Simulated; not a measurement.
# Bilayer T-SnSe2: surface electronic structure

How far below the vacuum do the levels of bilayer T-SnSe2 lie, and where along the normal do they sit? Spin–orbit coupling is left out of the bands unless a step names it.

Main program and level: unnamed code; DFT, PBEsol, plane-wave PAW, default files, scalar-relativistic.

Report form: the programs' logs are mostly left out.

**1. Starting point**

The cell holds 6 atoms: 4 Se and 2 Sn. Its edges and angles: a = 3.811 Å, b = 3.811 Å, c = 24.192 Å, α = 90.0°, β = 90.0°, γ = 120.0°. It derives from SnSe2. How the cell was made: sheets cut from a layered crystal; 2 sheets; fields of 0 to 0.4 V/Å follow. Regions: L1, 1 atom (1 Se); L2, 1 atom (1 Sn); L3, 1 atom (1 Se); rest, 3 atoms (2 Se and 1 Sn). Vacuum lies along c.

**2. Relaxing the atoms**

Levels and vacuum steps follow bond lengths, so the atoms are relaxed first. A dispersion term is on, which sets the spacing of the sheets.

input.yaml reads:

```yaml
crystal:
  lattice:
    - [3.811, 0.0, 0.0]
    - [-1.9055, 3.300422814, 0.0]
    - [0.0, 0.0, 24.191728]
  atoms:
    - { symbol: Se, position: [0.333333333, 0.666666667, 0.689976673] }
    - { symbol: Sn, position: [0.0, 0.0, 0.626820209] }
    - { symbol: Se, position: [0.666666667, 0.333333333, 0.563663745] }
    - { symbol: Se, position: [0.333333333, 0.666666667, 0.436336255] }
    - { symbol: Sn, position: [0.0, 0.0, 0.373179791] }
    - { symbol: Se, position: [0.666666667, 0.333333333, 0.310023327] }
kpoints:
  mp_grid: { grid: [6, 6, 1] }
scf:
  occupations: { method: fermi_dirac, width: 0.02 }
  n_extra_bands: 8
hamiltonian:
  xc: pbesol
  pseudopotentials: { kind: paw }
  dispersion: d3bj
output:
  forces: true
  write_potential: true
  volumetric_format: []
relax:
  f_tol: 0.03
  max_steps: 45
```

Command:

```sh
dft run input.yaml --threads 4 --pin off --max-ram 11264MiB --backend cpu --events-out ev --progress --plain --runs-dir out
```

It took 11 s on 4 threads of Arm Neoverse V1, shared host; peak memory 0.77 GiB; 40 s of CPU time.

Relaxation path:

```csv
step,energy less that of the first step (eV),largest force component (eV/Å)
1,0.0000,0.6303
2,0.0560,0.8251
3,-0.0745,0.0638
4,-0.0995,0.0433
5,-0.1008,0.0394
6,-0.1091,0.0180
```

Relaxation step 2 was tried and not accepted.

Forces are held to the 12 operations that the run works with; a distortion that breaks them can't arise in this run.

The atoms that moved most (Å):

```csv
atom,dx,dy,dz,length
Se4,0.000,0.000,0.310,0.310
Se3,0.000,0.000,-0.310,0.310
Sn2,0.000,0.000,-0.257,0.257
Sn5,0.000,0.000,0.257,0.257
Se6,0.000,0.000,0.210,0.210
Se1,0.000,0.000,-0.210,0.210
```

Final coordinates:

```xyz
6
Lattice="3.8110 0.0000 0.0000 -1.9055 3.3004 0.0000 0.0000 0.0000 24.1917" Properties=species:S:1:pos:R:3
Se    0.0000    2.2003   16.4812
Sn    0.0000    0.0000   14.9065
Se    1.9055    1.1001   13.3256
Se    0.0000    2.2003   10.8661
Sn    0.0000    0.0000    9.2852
Se    1.9055    1.1001    7.7105
```

This step gave:

* free energy: -33599.9974 eV
* Fermi energy: 1.533 eV
* symmetry operations: 12
* gap on the k-mesh: 0.6372 eV
* ionisation potential, upper face: 5.870 eV
* upper vacuum level less the lowest empty level (Kohn–Sham affinity): 5.232 eV
* ionisation potential, lower face: 5.870 eV

The relaxation ends 18 meV an atom lower, with a largest force component of 0.018 eV/Å.

**3. Bands by layer**

The main run: bands along the zone's path, each state's share in the top and middle regions, the DOS and the planar potential.

input.yaml reads:

```yaml
crystal:
  lattice:
    - [3.8110000001, 0.0, 0.0]
    - [-1.9055000001, 3.3004228139, 0.0]
    - [0.0, 0.0, 24.191728]
  atoms:
    - { symbol: Se, position: [0.3333333333, 0.6666666667, 0.6812757922] }
    - { symbol: Sn, position: [0.0, 0.0, 0.6161808815] }
    - { symbol: Se, position: [0.6666666667, 0.3333333333, 0.5508321641] }
    - { symbol: Se, position: [0.3333333333, 0.6666666667, 0.4491678359] }
    - { symbol: Sn, position: [0.0, 0.0, 0.3838191185] }
    - { symbol: Se, position: [0.6666666667, 0.3333333333, 0.3187242078] }
kpoints:
  mp_grid: { grid: [12, 12, 1] }
scf:
  occupations: { method: fermi_dirac, width: 0.02 }
  n_extra_bands: 10
hamiltonian:
  xc: pbesol
  pseudopotentials: { kind: paw }
output:
  forces: true
  write_potential: true
  volumetric_format: []
  dos:
    projected: true
    de: 0.05
    e_range: [-30, 12]
    method: { smearing: { sigma: 0.12, scheme: gaussian } }
  eigenstates:
    kpoints:
      - [0.33333333, 0.33333333, 0.0]
      - [0.31666667, 0.31666667, 0.0]
      - [0.3, 0.3, 0.0]
      - [0.28333333, 0.28333333, 0.0]
      - [0.26666667, 0.26666667, 0.0]
      - [0.25, 0.25, 0.0]
      # [... 40 more points ...]
      - [0.36666667, 0.26666667, 0.0]
      - [0.35, 0.3, 0.0]
    e_range: [-8.0, 6.0]
    unfold:
      supercell_matrix: [[1, 0, 0], [0, 1, 0], [0, 0, 1]]
      layers:
        axis: 3
        edges: [0.153379, 0.416493, 0.416593, 0.583406, 0.583506, 0.846621]
```

Wall time 16 s (4 threads); peak memory 0.97 GiB; 63 s of CPU time.

This step gave:

```
free energy                                                         : -33598.3429 eV
Fermi energy                                                        : 1.552 eV
gap on the k-mesh                                                   : 0.6007 eV
zero of energy                                                      : valence-band maximum
share of occupied states in no projected shell                      : 0.0047 of the occupied states in the window
ionisation potential, upper face                                    : 5.803 eV
upper vacuum level less the lowest empty level (Kohn–Sham affinity) : 5.243 eV
ionisation potential, lower face                                    : 5.803 eV
gap on the path                                                     : 0.5607 eV
```

A(k,E), total over k along the path and E. Zero: valence-band maximum.

Values in eV⁻¹, 12 rows by 16 columns, each cell a mean:
```
1.5 2.0 2.4 2.7 2.7 2.3 2.0 2.2 2.9 3.2 2.8 2.7 3.7 3.0 3.1 1.8
0.6 1.0 1.1 1.9 2.7 2.9 3.1 2.7 2.3 1.7 1.7 1.7 1.8 1.6 0.6 0.4
0.1 0.1 0.1 0.1 0.2 1.2 1.9 1.6 0.5 0.1 0.1 0.1 0.1 0.1 0.1 0.1
0.9 1.2 1.8 1.7 1.7 1.6 1.3 1.6 1.7 1.4 0.8 0.1 0.1 0.5 1.2 0.9
0.9 0.5 0.1 0.1 0.1 0.1 0.7 0.3 0.1 0.4 1.1 1.7 1.7 1.2 0.6 0.9
1.7 1.7 1.7 1.7 2.7 4.2 5.9 4.9 2.7 2.7 2.7 2.0 1.8 1.4 1.5 1.8
1.7 1.4 2.0 2.8 2.9 3.7 2.2 3.4 4.2 2.7 1.4 1.7 1.7 2.2 2.1 1.7
0.3 1.6 1.9 2.1 2.8 1.1 0.6 0.7 1.7 2.2 2.9 2.8 2.8 2.3 1.3 0.3
3.3 2.7 2.6 2.2 0.5 0.0 0.0 0.0 0.2 1.4 1.4 1.1 0.7 1.4 2.7 3.4
1.7 1.7 1.0 0.1 0.0 0.1 0.1 0.1 0.1 0.1 0.9 1.7 1.5 1.7 1.5 1.7
0.1 0.1 0.1 0.6 1.6 1.4 1.1 1.3 1.5 1.1 0.3 0.1 0.1 0.1 0.1 0.1
1.1 1.8 1.7 1.1 0.3 0.3 0.4 0.4 0.2 0.7 1.6 1.8 1.6 1.8 1.6 1.1
```
Columns: k along the path (Å⁻¹) from 0 to 2.60; rows upwards: E (eV) from -7.38 to 5.65.

A(k,E), top over k along the path and E. Zero: valence-band maximum.

Values in eV⁻¹, 12 rows by 16 columns, each cell a mean:
```
0.56 0.74 0.86 0.91 0.96 0.81 0.67 0.73 1.05 1.17 1.02 0.95 1.29 1.01 1.08 0.67
0.23 0.36 0.42 0.69 0.97 1.03 1.16 1.01 0.77 0.54 0.53 0.51 0.54 0.51 0.21 0.15
0.03 0.02 0.02 0.03 0.05 0.37 0.57 0.51 0.18 0.05 0.03 0.03 0.04 0.02 0.02 0.02
0.28 0.40 0.57 0.54 0.54 0.53 0.45 0.56 0.56 0.47 0.28 0.05 0.03 0.15 0.40 0.30
0.26 0.16 0.03 0.03 0.04 0.04 0.23 0.10 0.04 0.13 0.36 0.57 0.58 0.41 0.20 0.26
0.50 0.48 0.48 0.48 0.72 1.27 1.88 1.56 0.78 0.76 0.76 0.58 0.55 0.42 0.43 0.51
0.57 0.47 0.66 0.92 0.97 1.14 0.53 0.96 1.34 0.91 0.49 0.53 0.55 0.69 0.68 0.56
0.10 0.51 0.57 0.65 0.92 0.27 0.18 0.20 0.50 0.67 0.93 0.91 0.92 0.77 0.45 0.08
1.10 0.89 0.88 0.67 0.11 0.01 0.01 0.01 0.06 0.40 0.46 0.33 0.21 0.40 0.84 1.10
0.46 0.47 0.26 0.03 0.02 0.02 0.03 0.02 0.02 0.03 0.23 0.51 0.47 0.54 0.44 0.48
0.02 0.02 0.03 0.22 0.55 0.51 0.39 0.45 0.53 0.38 0.09 0.03 0.03 0.03 0.02 0.02
0.43 0.66 0.63 0.41 0.10 0.10 0.14 0.12 0.08 0.24 0.55 0.66 0.60 0.64 0.58 0.43
```
Columns: k along the path (Å⁻¹) from 0 to 2.60; rows upwards: E (eV) from -7.38 to 5.65.

A(k,E), middle over k along the path and E. Zero: valence-band maximum.

Ten even steps from '0' (0.01 eV⁻¹) to '9' (3.16 eV⁻¹), each cell a mean:
```
001223222000000022333234213210
221111331321111331001122333222
001111124223332222222211231000
000000000220001211101122100000
000000000013431000000000000000
100000012211111110000000000001
001123321110001211100000001110
111100000001110001121111122111
000000000000000000001112100000
000001212222333343311100000000
434332235668985212444333333334
001122332247466621112332232100
221112232531212355210001111222
000122213320001323344433310000
012221123000000021122233332210
444222330000000002110000023334
433233100000000000111110011334
112100000000000000012211111221
000000000011011000000011100000
000000011100000111000000000000
000002211111111111221000000000
112220000000000000001222222211
```
Columns: k along the path (Å⁻¹) from 0 to 2.60; rows upwards: E (eV) from -7.38 to 5.65.

Peaks of A(k,E) at the labelled points: for each region the eleven nearest the zero at most, each over 6 % of that point's highest, and the highest may be left out; weight and spread sum the levels within three half widths or 0.3 eV, so near peaks share levels. Peaks of the spectral function, the first 40 of 93 rows:

```csv
point,weight on,E (eV),A (1/eV),weight near the peak,rms spread of levels (eV)
K,total,-4.4,12.58,2,0
K,total,-3.88,7.416,3,0.081
K,total,-3.72,13.42,3,0.081
K,total,-3.36,6.63,1,0
K,total,-1.66,12.55,2,0
K,total,-0.5,12.33,2,0
K,total,1.06,6.285,1,0
K,total,2.18,6.365,1,0
K,total,4.68,12.77,2,0
K,top,-4.4,3.368,0.534,0
K,top,-3.88,2.101,1.023,0.076
K,top,-3.72,5.005,1.023,0.076
K,top,-3.36,1.971,0.294,0
K,top,-1.66,4.251,0.677,0
K,top,-0.5,3.55,0.575,0
K,top,1.06,1.914,0.304,0
K,top,2.18,2.073,0.326,0
K,top,4.68,4.753,0.745,0
K,middle,-4.4,5.84,0.931,0
K,middle,-3.88,3.211,0.952,0.086
K,middle,-3.72,3.405,0.952,0.086
K,middle,-3.36,2.684,0.41,0
K,middle,-1.66,4.048,0.644,0
K,middle,-0.5,5.228,0.848,0
K,middle,1.06,2.456,0.391,0
K,middle,2.18,2.217,0.348,0
K,middle,4.68,3.256,0.51,0
Γ,total,-1.98,6.376,1,0
Γ,total,-0.88,13.53,5,0.119
Γ,total,-0.66,17.68,7,0.182
Γ,total,-0.4,14.28,7,0.185
Γ,total,-0.2,13.47,4,0.099
Γ,total,1.18,6.264,1,0
Γ,total,2.18,6.479,1,0
Γ,total,2.82,6.747,2,0.113
Γ,total,3.04,6.694,2,0.113
Γ,total,4.2,12.77,2,0
Γ,total,4.56,13,2,0
Γ,top,-1.98,1.93,0.303,0
Γ,top,-0.88,2.187,1.301,0.102
```

The DOS has structure finer than the step of the table below, so its rows give means over 1 eV, whole bins alone (the curve runs from -23.2 to 5.24 eV). Peaks (eV: height): total -21.2: 76.2, -11.9: 9.59; Se 4p -2.7: 3.92, -1.4: 6.33, -0.9: 6.34, -0.5: 7.80; Se 4s -11.9: 8.52; Sn 5p -12.3: 0.878, -2.7: 1.33, 4.1: 3.14, 4.8: 3.64; Sn 5s -13.6: 0.350, -7.3: 2.49, -6.4: 1.33, 1.3: 1.05.

DOS against E, zero at the valence-band maximum; means over each step; values in states/eV/cell:

```csv
E (eV),total,Se 4p,Se 4s,Sn 5p,Sn 5s,Sn 4d
-22,0.0777,3.1e-4,4.2e-4,2.9e-5,5.0e-6,0.0769
-21,19.9,0.0449,0.0318,0.00460,5.0e-4,19.8
-20,0,0,0,0,0,0
-19,0,0,0,0,0,0
-18,0,0,0,0,0,0
-17,0,0,0,0,0,0
-16,0,0,0,0,0,0
-15,0,0,0,0,0,0
-14,0.641,0.0260,0.421,0.0499,0.143,2.0e-4
-13,2.25,0.0776,1.58,0.359,0.230,0.00287
-12,5.10,0.0571,4.33,0.587,0.0885,0.0318
-11,0.00494,4.6e-5,0.00444,3.5e-4,5.3e-5,0
-10,0,0,0,0,0,0
-9,0,0,0,0,0,0
-8,0.0977,0.0353,0.00311,7.3e-5,0.0587,0
-7,2.60,0.909,0.251,0.00340,1.42,0.00204
-6,1.26,0.453,0.295,9.8e-4,0.501,7.5e-4
-5,1.09,0.689,0.0462,0.326,0.0183,9.5e-4
-4,2.89,1.87,0.103,0.849,0.0249,0.00369
-3,4.08,2.89,0.118,0.969,0.0515,0.00439
-2,4.02,3.20,0.0949,0.644,0.0338,0.00696
-1,5.42,4.90,0.0560,0.312,0.0613,0.0171
0,2.56,2.43,0.0248,0.0561,0.0118,0.00907
1,1.75,1.06,0.0199,0.0545,0.536,0.00124
2,2.23,1.33,0.0252,0.101,0.702,8.9e-4
3,0.216,0.0311,0.0329,0.130,0.00445,0
4,3.08,0.682,0.242,1.75,0.0170,2.4e-4
```

Sums over each group's atoms; a table of it gives point samples, which can step over narrow peaks. The DOS of the group by E, zero at the valence-band maximum; 7 of 12 lines; values in states/eV:

```csv
E (eV),other layers: Se 4p,layer 1: Se 4p,layer 3: Se 4p,other layers: Se 4s,layer 2: Sn 5p,other layers: Sn 5p,layer 1: Se 4s
-22,0,0,0,0,0,0,0
-21,0.0221,0.0110,0.0111,0.0106,0.00248,0.00248,0.00531
-20,0,0,0,0,0,0,0
-19,0,0,0,0,0,0,0
-18,0,0,0,0,0,0,0
-17,0,0,0,0,0,0,0
-16,0,0,0,0,0,0,0
-15,0,0,0,0,0,0,0
-14,0.00779,0.00477,0.00301,0.185,0.0162,0.0162,0.0592
-13,0.0386,0.0161,0.0225,0.664,0.152,0.152,0.278
-12,0.0347,0.0121,0.0226,3.16,0.361,0.361,1.79
-11,0,0,0,0,0,0,0
-10,0,0,0,0,0,0,0
-9,0,0,0,0,0,0,0
-8,0,0,0,0,0,0,0
-7,0.450,0.213,0.237,0.136,0.00220,0.00220,0.0694
-6,0.125,0.0632,0.0620,0.0970,2.3e-4,2.3e-4,0.0452
-5,0.345,0.124,0.221,0.0173,0.176,0.176,0.0108
-4,0.861,0.401,0.460,0.0433,0.403,0.403,0.0175
-3,1.32,0.610,0.706,0.0567,0.443,0.443,0.0320
-2,1.62,0.923,0.697,0.0484,0.313,0.313,0.0220
-1,1.87,1.03,0.841,0.0171,0.127,0.127,0.00530
0,0.917,0.391,0.526,0.0112,0.0170,0.0170,7.8e-4
1,0.526,0.276,0.250,0.0118,0.0227,0.0227,0.00294
2,0.875,0.439,0.435,0.0127,0.0652,0.0652,0.00615
3,0.00834,0.00215,0.00619,0.0107,0.0406,0.0406,0.00552
4,0.386,0.198,0.187,0.155,0.976,0.976,0.0779
5,0.834,0.472,0.362,0.0886,1.69,1.69,0.0427
```

Simulated valence spectra by photon energy, shown to 13 eV, since a deeper line would dwarf them at some energies; the 100 % can be that line's tail at the edge; this run's widths, added to any smearing of the DOS itself: Gaussian 0.2 eV, Lorentzian 0.05 eV plus 0.03 an eV of depth. Table of intensity by binding energy, zero at the valence-band maximum; values in % of the maximum within 13 eV:

```csv
binding energy (eV),21.2 eV,150 eV,1486.7 eV,2150 eV,9251.7 eV
-1,0.716,0.761,1.11,0.935,0.400
0,30.4,24.7,29.7,25.5,10.4
1,57.1,47.6,55.5,47.9,20.2
2,51.8,44.6,52.4,45.9,21.0
3,44.4,38.8,47.5,42.0,20.6
4,29.6,26.3,32.9,29.3,14.9
5,12.4,11.8,15.1,13.5,7.29
6,5.89,14.5,16.3,15.6,14.2
7,12.5,29.1,33.1,32.1,30.7
8,1.26,3.35,4.37,4.04,3.34
9,0.335,1.84,2.72,2.41,1.70
10,0.182,2.73,3.71,3.36,2.58
11,-,8.82,9.92,9.55,8.69
12,-,98.5,98.8,98.8,98.8
```

Maxima picked by a test of local sharpness, so broad peaks and shoulders can be missing; peaks within 0.45 eV of a curve's cut are left out. Valence peaks, by row, the first 40 of 48 rows:

```csv
photon energy (eV),binding energy (eV),height (% of the maximum within 13 eV),main shell,its share (%)
21.2,7.234,14.9,Se 4p,99.04
21.2,6.384,11.59,Se 4p,98.97
21.2,4.234,31.47,Se 4p,87.27
21.2,3.184,46.35,Se 4p,90.95
21.2,2.634,53.58,Se 4p,90.81
21.2,2.184,53.08,Se 4p,92.72
21.2,1.334,80.34,Se 4p,97.2
21.2,0.4845,100,Se 4p,99.09
150,21.18,317.8,Sn 4d,99.62
150,11.93,100,Se 4s,95.14
150,7.234,33.18,Sn 5s,49.14
150,6.384,27.86,Se 4s,33.55
150,4.184,27.93,Se 4p,76.94
150,3.184,40.35,Se 4p,81.9
150,2.634,46.62,Se 4p,82.74
150,2.184,46.54,Se 4p,84.96
150,1.334,68.16,Se 4p,92.62
150,0.4845,81.46,Se 4p,96.2
1487,21.18,1221,Sn 4d,99.89
1487,11.93,100,Se 4s,90.06
1487,7.234,38.07,Sn 5s,49.2
1487,6.384,31.02,Sn 5s,34.36
1487,4.234,35.13,Se 4p,72.09
1487,3.184,49.56,Se 4p,78.25
1487,2.634,56.46,Se 4p,78.75
1487,2.184,54.91,Se 4p,81.25
1487,1.334,78.32,Se 4p,90.01
1487,0.4845,96.24,Se 4p,94.23
2150,21.18,897.4,Sn 4d,99.86
2150,11.93,100,Se 4s,91.3
2150,7.234,36.86,Sn 5s,53.29
2150,6.384,29.94,Sn 5s,37.34
2150,4.234,31.31,Se 4p,69.46
2150,3.184,43.85,Se 4p,75.93
2150,2.634,49.9,Se 4p,76.45
2150,2.184,48.31,Se 4p,79.16
2150,1.334,67.85,Se 4p,89.03
2150,0.4845,82.8,Se 4p,93.99
9252,21.18,161.9,Sn 4d,99.41
9252,11.93,100,Se 4s,94.97
```

From the valence-band maximum. The planar mean, electrostatic potential by z:

```csv
z (Å),"planar mean, electrostatic potential (eV)"
0.0,5.80
0.5,5.80
1.0,5.80
1.5,5.80
2.0,5.80
2.5,5.80
3.0,5.80
3.5,5.80
4.0,5.80
4.5,5.80
5.0,5.79
5.5,5.75
6.0,5.55
6.5,4.64
7.0,0.806
7.5,-1.84
8.0,-2.99
8.5,-4.29
9.0,-2.10
9.5,-1.69
10.0,-4.20
10.5,-3.22
11.0,-2.10
11.5,-0.0916
12.0,3.54
12.5,1.66
13.0,-1.62
13.5,-2.75
14.0,-4.14
14.5,-2.90
15.0,-1.15
15.5,-3.82
16.0,-3.55
16.5,-2.28
17.0,-0.676
17.5,3.72
18.0,5.34
18.5,5.70
19.0,5.78
19.5,5.80
20.0,5.80
20.5,5.80
21.0,5.80
21.5,5.80
22.0,5.80
22.5,5.80
23.0,5.80
23.5,5.80
24.0,5.80
```

Shapes are the site's partial DOS without matrix elements, which overweights lines from ligand s bands. The intensity by emission energy less the core level's binding energy, zero at the valence-band maximum; read off at these points; values in % of the unpolarised maximum:

```csv
emission energy less the core level's binding energy (eV),Se K-beta valence,"Se K-beta valence, E along x","Se K-beta valence, E along y","Se K-beta valence, E along z",Se L3-N1
-23.0,0.818,0.801,0.801,0.851,0.764
-22.0,1.03,1.01,1.01,1.07,1.14
-21.0,1.17,1.15,1.15,1.22,1.48
-20.0,1.15,1.13,1.13,1.20,1.45
-19.0,1.18,1.15,1.15,1.23,1.72
-18.0,1.29,1.26,1.26,1.36,2.33
-17.0,1.48,1.44,1.44,1.57,3.46
-16.0,1.78,1.71,1.71,1.92,5.79
-15.0,2.26,2.14,2.14,2.51,12.0
-14.0,3.01,2.80,2.80,3.44,31.7
-13.0,3.83,3.57,3.57,4.34,71.3
-12.0,4.36,4.17,4.17,4.74,98.0
-11.0,4.95,4.90,4.90,5.06,42.3
-10.0,6.35,6.47,6.47,6.11,14.3
-9.0,9.37,9.80,9.80,8.52,7.54
-8.0,15.5,16.5,16.5,13.5,6.83
-7.0,23.4,24.0,24.0,22.2,10.8
-6.0,29.8,29.3,29.3,30.9,10.7
-5.0,42.2,42.5,42.5,41.4,6.33
-4.0,61.7,62.5,62.5,60.0,5.76
-3.0,81.1,80.5,80.5,82.2,5.84
-2.0,95.7,92.2,92.2,103,4.86
-1.4,99.9,94.7,94.7,110,3.87
-1.3,99.9,94.6,94.6,111,3.71
-1.0,98.4,92.9,92.9,109,3.30
0.0,71.6,67.3,67.3,80.4,1.96
1.0,36.5,34.3,34.3,41.0,0.935
```

The spectra weight each projected shell by its atomic cross section (Dirac–Hartree–Slater) and angular factor, for unpolarised light with the analyser at 54.7° from the beam. Broadening, on top of any smearing of the DOS itself: a Gaussian of 0.2 eV and a Lorentzian of 0.05 eV plus 0.03 times the binding energy (full widths), Fermi edge at 300 K. Each atom is damped by exp[−depth/(λ cos θ)], θ = 45° from the normal, λ from the universal curve. Curves are cut 10 eV under the photon energy, above any shell that the free atom's threshold puts out of reach, or at the lower edge of the window: 10.8 eV at 21.2 eV, 23.2 eV at 150 eV, 23.2 eV at 1486.7 eV, 23.2 eV at 2150 eV and 23.2 eV at 9251.7 eV. Dipole terms alone, which is rough above 3 keV; no background, satellites or final-state effects.

Share of each shell in the spectrum's area (%), by photon energy:

```csv
shell,21.2 eV,150 eV,1486.7 eV,2150 eV,9251.7 eV
Se 4s,0.0,20.7,8.3,10.8,33.2
Se 4p,94.7,26.6,12.8,14.0,16.1
Sn 5s,0.1,3.5,1.7,2.3,8.8
Sn 5p,5.3,2.1,1.6,2.0,4.2
Sn 4d,0.0,47.0,75.6,70.9,37.7
```

[end of part 1 of 2]

[Logs are printed without paths, hosts, clocks, repeated set-up lines and the standing remarks that a program may print on its own settings, such as how far it seeks lower states.]

[Hosts, paths, dates, database ids (printed as entryN), source tags and the programs' standing remarks are cut or masked in the printed files.]

[Maps of the electrostatic potential energy from the program leave out the sawtooth potential of an applied field or a dipole correction, so their vacuum need not be flat; work functions include it.]
